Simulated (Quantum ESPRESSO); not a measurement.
## Core-hole calculation of the As K edge in SrAs2O6 (P-31m)

Aim: the near-edge shape at the As K edge of SrAs2O6 (P-31m), and what the core hole does to it.

Main program and level: Quantum ESPRESSO 7.5; X-ray absorption near-edge structure, plane-wave PAW LDA, one-electron final states by a Lanczos continued fraction.

Report form: the programs' logs are mostly left out.

### 1. The starting structure

The structure is trigonal, space group P-31m (No. 162). The conventional cell has a = 4.879 Å, b = 4.879 Å, c = 5.451 Å, α = 90.00°, β = 90.00°, γ = 120.00°. Sr has 6 O at 2.52 Å nearest. Nearest to As lie 6 O at 1.84 Å. O has 2 As at 1.84 Å and 1 Sr at 2.52 Å nearest. Farther neighbours and most contacts between anions are not listed.

### 2. The field without a hole

A plain self-consistent run shows whether there is a gap, which decides the set-up of the core-hole run.

The input, scf.in:

```
&control
   calculation='scf', prefix='x', pseudo_dir='../pp', outdir='tmp', tprnfor=.true.
/
&system
   ibrav=0, nat=9, ntyp=4, nbnd=34
   ecutwfc=47, ecutrho=360
   occupations='smearing', smearing='mv', degauss=0.015
/
&electrons
   conv_thr=9.0e-08, electron_maxstep=120
   mixing_beta=0.5
/
ATOMIC_SPECIES
Sr 1.0 Sr.lda-spn-kjpaw.UPF
As3 1.0 As.lda-nx-kjpaw.UPF
As 1.0 As.lda-nx-kjpaw.UPF
O 1.0 O.lda-n-kjpaw.UPF
CELL_PARAMETERS angstrom
  4.87850429 0.00000000 0.00000000
  -2.43925215 4.22490865 0.00000000
  0.00000000 0.00000000 5.45107397
ATOMIC_POSITIONS crystal
Sr   0.00000000 0.00000000 0.00000000
As3  0.66666667 0.33333333 0.50000000
As   0.33333333 0.66666667 0.50000000
O    0.61644588 0.00000000 0.69059964
O    0.38355412 0.00000000 0.30940036
O    0.61644588 0.61644588 0.30940036
O    0.38355412 0.38355412 0.69059964
O    0.00000000 0.38355412 0.30940036
O    0.00000000 0.61644588 0.69059964
K_POINTS automatic
6 6 5 0 0 0
```

The input, Sr.lda-spn-kjpaw.ld1.in:

```
&input
   title='Sr', zed=38., rel=1, iswitch=3, dft='PZ',
   config='[Kr] 5s2 5p0 4d-1'
/
&inputp
   file_pseudopw='Sr.lda-spn-kjpaw.UPF', author='',
   lpaw=.true.,
   pseudotype=3,
   lloc=-1,
   rcloc=1.9,
   which_augfun='PSQ',
   rmatch_augfun_nc=.true.,
   nlcc=.true.,
   new_core_ps=.true.,
   rcore=1.2,
   tm=.true.,
   lgipaw_reconstruction=.true., use_paw_as_gipaw=.true.
/
6
4S  1  0  2.00  0.00  1.30  1.50  0.0
5S  2  0  2.00  0.00  1.30  1.50  0.0
4P  2  1  6.00  0.00  1.40  1.60  0.0
5P  3  1  0.00  0.00  1.40  1.60  0.0
4D  3  2  0.00  0.05  1.20  1.70  0.0
4D  3  2  0.00  1.00  1.20  1.70  0.0
```

The input, As.lda-nx-kjpaw.ld1.in:

```
&input
   title='As', zed=33., rel=1, iswitch=3, dft='PZ',
   config='[Ar] 4s2 4p3 3d10 4d-1'
/
&inputp
   file_pseudopw='As.lda-nx-kjpaw.UPF', author='',
   lpaw=.true.,
   pseudotype=3,
   lloc=2,
   which_augfun='PSQ',
   rmatch_augfun_nc=.true.,
   nlcc=.true.,
   new_core_ps=.true.,
   rcore=1.5,
   tm=.true.,
   lgipaw_reconstruction=.true., use_paw_as_gipaw=.true.
/
5
4S  1  0  2.00  0.00  1.60  1.80  0.0
4S  1  0  0.00  0.40  1.60  1.80  0.0
4P  2  1  3.00  0.00  1.60  2.00  0.0
4P  2  1  0.00  2.00  1.60  2.00  0.0
4D  3  2  -2.00  0.50  2.00  2.00  0.0
```

The input, O.lda-n-kjpaw.ld1.in:

```
&input
   title='O', zed=8., rel=1, iswitch=3, dft='PZ',
   config='[He] 2s2 2p4'
/
&inputp
   file_pseudopw='O.lda-n-kjpaw.UPF', author='',
   lpaw=.true.,
   pseudotype=3,
   lloc=-1,
   rcloc=1.1,
   which_augfun='PSQ',
   rmatch_augfun_nc=.true.,
   nlcc=.true.,
   new_core_ps=.true.,
   rcore=0.7,
   tm=.true.,
   lgipaw_reconstruction=.true., use_paw_as_gipaw=.true.
/
4
2S  1  0  2.00  0.00  1.00  1.30  0.0
2S  1  0  0.00  1.00  1.00  1.30  0.0
2P  2  1  4.00  0.00  0.90  1.35  0.0
2P  2  1  0.00  0.05  0.90  1.35  0.0
```

Launch:

```sh
> OMP_NUM_THREADS=1 mpirun --oversubscribe --bind-to none -np 4 pw.x -nk 4 -in scf.in > scf.out
```

Elapsed: 57 s, on 4 MPI ranks of Intel Xeon Platinum 8488C (Sapphire Rapids), shared host; peak memory 0.2 GiB.

Absorbing atoms carry a label of their own (element plus a letter or digit), as the spectrum program needs them as separate species.

The mesh shows a gap of 3.53 eV, so the hole is first treated in a charged cell, without the excited electron.

### 3. Spectrum without a core hole, As atom 2

Without a hole the spectrum is the empty density of states of the right symmetry on the absorber, weighted by matrix elements. It needs only the small cell and serves as the baseline.

The absorber has 6 O at 1.84 Å (distorted octahedral, site symmetry 32).

The input, xspectra.in:

```
&input_xspectra
   calculation='xanes_dipole', edge='K'
   prefix='x', outdir='tmp', xiabs=2, xe0=7.1269
   xonly_plot=.false., x_save_file='xanes.sav'
   xniter=3000, xcheck_conv=20, xerror=0.005
   xcoordcrys=.false., xepsilon(1)=1, xepsilon(2)=0, xepsilon(3)=0
/
&plot
   xnepoint=501, xemin=-10, xemax=70, terminator=.true., cut_occ_states=.true.
   xgamma=0.4
/
&pseudos
   filecore='../As.wfc'
/
&cut_occ
   cut_desmooth=0.1, cut_stepl=0.05, cut_stepu=0.05, cut_ierror=1e-5
/
4 4 4 0 0 0
```

Launch:

```sh
> OMP_NUM_THREADS=1 mpirun --oversubscribe --bind-to none -np 4 xspectra.x -nk 4 -in xspectra.in > xspectra.out
```

The job ended after 57 s (4 MPI ranks; peak memory 0.15 GiB; 3.7 min of CPU time).

The core hole lives too briefly for so narrow a line (tabulated full width 2.1 eV). The run keeps xgamma small, and the tables are broadened afterwards: Lorentzian half width 1.07 eV up to 4 eV, rising linearly to 1.75 eV at 25 eV (not a setting of the program: the run's 0.4 eV curve was folded afterwards with a further Lorentzian).

The As K spectrum, As atom 2, no core hole (energy from the lowest empty level; intensity scaled to a mean of 1 over the first 20 eV; folded afterwards to Lorentzian half width 1.07 eV up to 4 eV, rising linearly to 1.75 eV at 25 eV; the points at xe0, where the cut of filled states can leave a spike, are interpolated; polarised curves are means over the symmetry-equivalent atoms):

```tsv
E (eV)	isotropic	ε ⊥ c	ε ∥ c
-2.00	0.10	0.09	0.10
-1.25	0.11	0.11	0.11
-0.50	0.14	0.14	0.14
0.25	0.17	0.17	0.17
1.00	0.22	0.22	0.22
1.75	0.30	0.29	0.31
2.50	0.43	0.42	0.45
3.25	0.68	0.66	0.72
4.00	1.09	1.03	1.21
4.75	1.51	1.38	1.76
5.50	1.85	1.80	1.94
6.25	2.25	2.39	1.95
7.00	2.56	2.81	2.07
7.75	2.50	2.65	2.20
8.50	2.24	2.17	2.37
9.25	1.83	1.61	2.26
10.00	1.35	1.19	1.67
10.75	1.02	0.97	1.13
11.50	0.83	0.85	0.81
12.25	0.72	0.76	0.63
13.00	0.64	0.69	0.54
13.75	0.60	0.65	0.49
14.50	0.59	0.65	0.48
15.25	0.57	0.61	0.49
16.00	0.53	0.55	0.51
16.75	0.50	0.49	0.51
17.50	0.47	0.46	0.50
18.25	0.45	0.44	0.48
19.00	0.44	0.42	0.46
19.75	0.43	0.41	0.45
20.50	0.42	0.40	0.45
21.25	0.41	0.39	0.45
22.00	0.41	0.40	0.44
22.75	0.42	0.41	0.44
23.50	0.44	0.44	0.44
24.25	0.45	0.45	0.43
25.00	0.46	0.48	0.43
25.75	0.48	0.51	0.43
26.50	0.53	0.56	0.46
27.25	0.58	0.61	0.51
28.00	0.62	0.65	0.56
28.75	0.64	0.66	0.60
29.50	0.62	0.64	0.59
30.25	0.58	0.58	0.56
31.00	0.52	0.53	0.51
31.75	0.47	0.48	0.47
```

Main maxima below 30 eV (height): 7.3 eV (2.58) and 28.7 eV (0.64). A K edge sees empty p states on the absorber.

### 4. Reference energy of the cell

The photon energy needs a difference of total energies, so the cell and mesh of the coming hole run are first run without a hole.

Edit scf.in of step 2 so:

```diff
@@ -4,5 +4,5 @@
 &system
-   ibrav=0, nat=9, ntyp=4, nbnd=34
+   ibrav=0, nat=9, ntyp=3, nbnd=32
    ecutwfc=47, ecutrho=360
-   occupations='smearing', smearing='mv', degauss=0.015
+   occupations='fixed'
 /
@@ -14,3 +14,2 @@
 Sr 1.0 Sr.lda-spn-kjpaw.UPF
-As3 1.0 As.lda-nx-kjpaw.UPF
 As 1.0 As.lda-nx-kjpaw.UPF
@@ -23,3 +22,3 @@
 Sr   0.00000000 0.00000000 0.00000000
-As3  0.66666667 0.33333333 0.50000000
+As   0.66666667 0.33333333 0.50000000
 As   0.33333333 0.66666667 0.50000000
@@ -32,2 +31,2 @@
 K_POINTS automatic
-6 6 5 0 0 0
+4 4 4 0 0 0
```

Launch:

```sh
> OMP_NUM_THREADS=1 mpirun --oversubscribe --bind-to none -np 4 pw.x -nk 4 -in scf.in > scf.out
```

The job ended after 24 s (4 MPI ranks; peak memory 0.18 GiB).

Reference energy: -221521.551 eV with the cores included.

### 5. The atom with a core hole

The final state has one core electron fewer, so a PAW data set is made for an atom with that hole.

The input, As.lda-nx-kjpaw-1sch.ld1.in:

```
&input
   title='As', zed=33., rel=1, iswitch=3, dft='PZ',
   config='1s1 2s2 2p6 3s2 3p6 4s2 4p4 3d10 4d-1'
/
&inputp
   file_pseudopw='As.lda-nx-kjpaw-1sch.UPF', author='',
   lpaw=.true.,
   pseudotype=3,
   lloc=2,
   which_augfun='PSQ',
   rmatch_augfun_nc=.true.,
   nlcc=.true.,
   new_core_ps=.true.,
   rcore=1.5,
   tm=.true.,
   zval=6,
   lgipaw_reconstruction=.true., use_paw_as_gipaw=.true.
/
5
4S  1  0  2.00  0.00  1.60  1.80  0.0
4S  1  0  0.00  0.40  1.60  1.80  0.0
4P  2  1  4.00  0.00  1.60  2.00  0.0
4P  2  1  0.00  2.00  1.60  2.00  0.0
4D  3  2  -2.00  0.50  2.00  2.00  0.0
```

Launch:

```sh
> ld1.x < As.lda-nx-kjpaw-1sch.ld1.in > As.lda-nx-kjpaw-1sch.ld1.out
```

The job ended after 1.1 s (1 MPI rank; peak memory 0.13 GiB).

Removing the core electron and adding it to the valence shell costs the free atom 11886.7 eV.

### 6. Cell with FCH, As atom 2

The holes are 4.9 Å apart. The excited electron is left out and a uniform background balances the charge.

Edit scf.in of step 4 so:

```diff
@@ -4,5 +4,6 @@
 &system
-   ibrav=0, nat=9, ntyp=3, nbnd=32
+   ibrav=0, nat=9, ntyp=4, nbnd=32
    ecutwfc=47, ecutrho=360
    occupations='fixed'
+   tot_charge=1
 /
@@ -14,2 +15,3 @@
 Sr 1.0 Sr.lda-spn-kjpaw.UPF
+As0 1.0 As.lda-nx-kjpaw-1sch.UPF
 As 1.0 As.lda-nx-kjpaw.UPF
@@ -22,3 +24,3 @@
 Sr   0.00000000 0.00000000 0.00000000
-As   0.66666667 0.33333333 0.50000000
+As0  0.66666667 0.33333333 0.50000000
 As   0.33333333 0.66666667 0.50000000
```

Launch:

```sh
> OMP_NUM_THREADS=1 mpirun --oversubscribe --bind-to none -np 4 pw.x -nk 4 -in scf.in > scf.out
```

Wall time 19 s (4 MPI ranks); peak memory 0.19 GiB.

Energy with the hole: -209638.488 eV, cores included.

### 7. Spectrum with FCH, As atom 2

The Lanczos recursion gives the spectrum without computing empty bands; each polarisation needs a run of its own on the full k mesh. xe0 is set between filled and empty states, and states below it are cut. The file of filecore holds the core orbital, taken from the hole-free data set.

Edit xspectra.in of step 3 so:

```diff
@@ -2,3 +2,3 @@
    calculation='xanes_dipole', edge='K'
-   prefix='x', outdir='tmp', xiabs=2, xe0=7.1269
+   prefix='x', outdir='tmp', xiabs=2, xe0=6.4542
    xonly_plot=.false., x_save_file='xanes.sav'
```

xspectra_1.in, as its differences from xspectra.in of step 7:

```diff
@@ -5,3 +5,3 @@
    xniter=3000, xcheck_conv=20, xerror=0.005
-   xcoordcrys=.false., xepsilon(1)=1, xepsilon(2)=0, xepsilon(3)=0
+   xcoordcrys=.false., xepsilon(1)=0, xepsilon(2)=0, xepsilon(3)=1
 /
```

Launch:

```sh
> OMP_NUM_THREADS=1 mpirun --oversubscribe --bind-to none -np 4 xspectra.x -nk 4 -in xspectra.in > xspectra.out
```

Wall time 54 s (4 MPI ranks); peak memory 0.15 GiB; 3.6 min of CPU time.

The As K spectrum, As atom 2, full core hole (charged cell) (energy from the lowest empty level; intensity scaled to a mean of 1 over the first 20 eV; folded afterwards to Lorentzian half width 1.07 eV up to 4 eV, rising linearly to 1.75 eV at 25 eV; the points at xe0, where the cut of filled states can leave a spike, are interpolated; polarised curves are means over the symmetry-equivalent atoms):

```tsv
E (eV)	isotropic	ε ⊥ c	ε ∥ c
-2.0	0.12	0.12	0.13
-1.0	0.16	0.16	0.16
0.0	0.22	0.22	0.23
1.0	0.32	0.32	0.33
2.0	0.52	0.51	0.55
3.0	0.99	0.95	1.07
4.0	2.18	2.07	2.41
5.0	3.52	3.49	3.57
6.0	2.99	3.19	2.60
7.0	1.96	2.10	1.67
8.0	1.38	1.34	1.44
9.0	1.11	0.98	1.37
10.0	0.82	0.72	1.01
11.0	0.60	0.58	0.62
12.0	0.51	0.54	0.44
13.0	0.45	0.49	0.35
14.0	0.40	0.44	0.33
15.0	0.39	0.42	0.32
16.0	0.41	0.44	0.35
17.0	0.41	0.41	0.39
18.0	0.38	0.37	0.41
19.0	0.36	0.34	0.41
20.0	0.36	0.34	0.40
21.0	0.36	0.35	0.39
22.0	0.37	0.35	0.39
23.0	0.37	0.37	0.39
24.0	0.39	0.39	0.39
25.0	0.41	0.42	0.40
26.0	0.44	0.45	0.40
27.0	0.48	0.51	0.42
28.0	0.54	0.57	0.46
29.0	0.58	0.61	0.52
30.0	0.56	0.58	0.53
31.0	0.51	0.51	0.51
32.0	0.44	0.44	0.45
```

Main maxima below 30 eV (height): 5.2 eV (3.59) and 29.2 eV (0.58). 

### 8. Spectrum with FCH, other settings, As atom 2

Another set-up is tried: xgamma from sound to 0.05.

Edit xspectra.in of step 7 so:

```diff
@@ -9,3 +9,3 @@
    xnepoint=501, xemin=-10, xemax=70, terminator=.true., cut_occ_states=.true.
-   xgamma=0.4
+   xgamma=0.05
 /
@@ -17,2 +17,2 @@
 /
-4 4 4 0 0 0
+2 2 2 0 0 0
```

Wall time 20 s (4 MPI ranks); peak memory 0.15 GiB.

The run finished. A setting was moved off its sound value on purpose, so it serves as a test and not as the result.

The fault put into the input: the broadening is far too small for the k mesh.

The scaled spectrum changes by 125 % r.m.s. Another feature, at 5.5 eV (18.57), becomes the highest below 24 eV; the one at 5.2 eV (3.59) is now at 5.0 eV (12.43).

```tsv
E (eV)	first run	this run
-2.0	0.12	0.00
-0.5	0.19	0.01
1.0	0.32	0.03
2.5	0.70	0.03
4.0	2.18	0.73
5.5	3.49	17.48
7.0	1.96	1.41
8.5	1.23	1.46
10.0	0.82	0.24
11.5	0.54	0.14
13.0	0.45	0.05
14.5	0.39	0.07
16.0	0.41	0.23
17.5	0.40	0.32
19.0	0.36	0.47
20.5	0.36	0.36
22.0	0.37	0.07
23.5	0.38	0.34
25.0	0.41	0.17
26.5	0.45	0.32
28.0	0.54	1.57
29.5	0.58	0.54
31.0	0.51	1.07
```

### 9. Cell with FCH, As atom 2

This attempt departs from the first core-hole run: occupations to [fd, 0.1].

Edit scf.in of step 6 so:

```diff
@@ -4,5 +4,5 @@
 &system
-   ibrav=0, nat=9, ntyp=4, nbnd=32
+   ibrav=0, nat=9, ntyp=4, nbnd=34
    ecutwfc=47, ecutrho=360
-   occupations='fixed'
+   occupations='smearing', smearing='fd', degauss=0.1
    tot_charge=1
```

Launch:

```sh
> OMP_NUM_THREADS=1 mpirun --oversubscribe --bind-to none -np 4 pw.x -nk 4 -in scf.in > scf.out
```

The job ended after 21 s (4 MPI ranks; peak memory 0.18 GiB; 84 s of CPU time).

The run finished. A setting was moved off its sound value on purpose, so it serves as a test and not as the result.

The fault put into the input: the smearing is far too wide.

### 10. Spectrum with FCH, As atom 2

Another set-up is tried: occupations to [fd, 0.1].

Edit xspectra.in of step 8 so:

```diff
@@ -2,3 +2,3 @@
    calculation='xanes_dipole', edge='K'
-   prefix='x', outdir='tmp', xiabs=2, xe0=6.4542
+   prefix='x', outdir='tmp', xiabs=2, xe0=8.0206
    xonly_plot=.false., x_save_file='xanes.sav'
@@ -9,3 +9,3 @@
    xnepoint=501, xemin=-10, xemax=70, terminator=.true., cut_occ_states=.true.
-   xgamma=0.05
+   xgamma=0.4
 /
@@ -17,2 +17,2 @@
 /
-2 2 2 0 0 0
+3 3 2 0 0 0
```

Launch:

```sh
> OMP_NUM_THREADS=1 mpirun --oversubscribe --bind-to none -np 4 xspectra.x -nk 4 -in xspectra.in > xspectra.out
```

It took 21 s on 4 MPI ranks; peak memory 0.15 GiB; 82 s of CPU time.

The run finished. A setting was moved off its sound value on purpose, so it serves as a test and not as the result.

The fault put into the input: the smearing is far too wide.

This run also has another mesh (3×3×2 against 4×4×4), so the 3 % r.m.s. difference can't be laid on the changed setting alone. The highest intensity below 24 eV goes from 5.2 eV (3.59) to 5.2 eV (3.40).

```tsv
E (eV)	first run	this run
-2.0	0.12	0.12
-0.5	0.19	0.19
1.0	0.32	0.32
2.5	0.70	0.70
4.0	2.18	2.19
5.5	3.49	3.31
7.0	1.96	1.98
8.5	1.23	1.30
10.0	0.82	0.81
11.5	0.54	0.56
13.0	0.45	0.46
14.5	0.39	0.39
16.0	0.41	0.43
17.5	0.40	0.40
19.0	0.36	0.37
20.5	0.36	0.35
22.0	0.37	0.36
23.5	0.38	0.40
25.0	0.41	0.43
26.5	0.45	0.47
28.0	0.54	0.54
29.5	0.58	0.60
31.0	0.51	0.48
```

### 11. With and without the hole

Both curves are counted from their own zero, so only the shift of weight within the empty states shows.

```tsv
E (eV)	no hole	FCH
-2.0	0.10	0.12
-1.0	0.12	0.16
0.0	0.16	0.22
1.0	0.22	0.32
2.0	0.33	0.52
3.0	0.58	0.99
4.0	1.09	2.18
5.0	1.63	3.52
6.0	2.10	2.99
7.0	2.56	1.96
8.0	2.42	1.38
9.0	1.98	1.11
10.0	1.35	0.82
11.0	0.95	0.60
12.0	0.75	0.51
13.0	0.64	0.45
14.0	0.59	0.40
15.0	0.58	0.39
16.0	0.53	0.41
17.0	0.49	0.41
18.0	0.46	0.38
19.0	0.44	0.36
20.0	0.42	0.36
21.0	0.41	0.36
22.0	0.41	0.37
23.0	0.43	0.37
24.0	0.44	0.39
25.0	0.46	0.41
26.0	0.50	0.44
27.0	0.56	0.48
28.0	0.62	0.54
29.0	0.64	0.58
30.0	0.59	0.56
31.0	0.52	0.51
32.0	0.46	0.44
```

With each curve scaled to its own mean, the area from −2 to 6 eV with the hole is 9.6 against 5.2, and the centre of weight from −1 to 20 eV moves by -1.3 eV: the hole pulls the absorber's empty states down.

### 12. Runs not followed above

These runs aren't followed: redraws of a spectrum that repeat one shown, runs with a planted fault or a state judged unsound, or a program's part that gave no sound spectrum.

| program | step | status | elapsed |
| --- | --- | --- | --- |
| Quantum ESPRESSO | no core hole, redrawn | converged | 3.8 s |
| Quantum ESPRESSO | spectrum with FCH, redrawn | converged | 3.8 s |
| Quantum ESPRESSO | spectrum with FCH, redrawn | converged | 3.8 s |

### 13. Outcome

* absorber and edge: As K, atom 2 of the ground-state input (counted from 1)
* surroundings: 6 O at 1.84 Å (distorted octahedral, site symmetry 32)
* highest intensity below 24 eV: 5.2 eV above the zero, height 3.59

**Reading.** The As K edge of atom 2, with 6 O at 1.84 Å (distorted octahedral, site symmetry 32), has its highest intensity of the first 24 eV at 5.2 eV above the zero, 3.6 times the mean level of the first 20 eV (Lorentzian half width 1.07 eV up to 4 eV, rising linearly to 1.75 eV at 25 eV (not a setting of the program: the run's 0.4 eV curve was folded afterwards with a further Lorentzian)). With each curve scaled to its own mean, the area from −2 to 6 eV with the hole is 9.6 against 5.2, and the centre of weight from −1 to 20 eV moves by -1.3 eV: the hole pulls the absorber's empty states down. At the As K edge of atom 2 polarisation matters most near 6.3 eV, where the curves differ by 0.6 on this scale. The holes are only 4.9 Å apart, so the shape is probably not converged with cell size; no larger cell was run here. The structure is a computed Materials Project entry and may be a hypothetical form.

[Logs are printed without paths, hosts, clocks, repeated set-up lines and the standing remarks that a program may print on its own settings, such as how far it seeks lower states.]

[Hosts, paths, dates, database ids (printed as entryN), source tags and the programs' standing remarks are cut or masked in the printed files.]

[Lists of maxima count a maximum above −3 eV only where it reaches 4 % of the highest in the window and stands out from its surroundings by 2 % of it (1.5 % where it reaches 55 %); shoulders and weaker maxima are passed over, and of the rest the first, up to two pre-edge ones and the few strongest are named.]
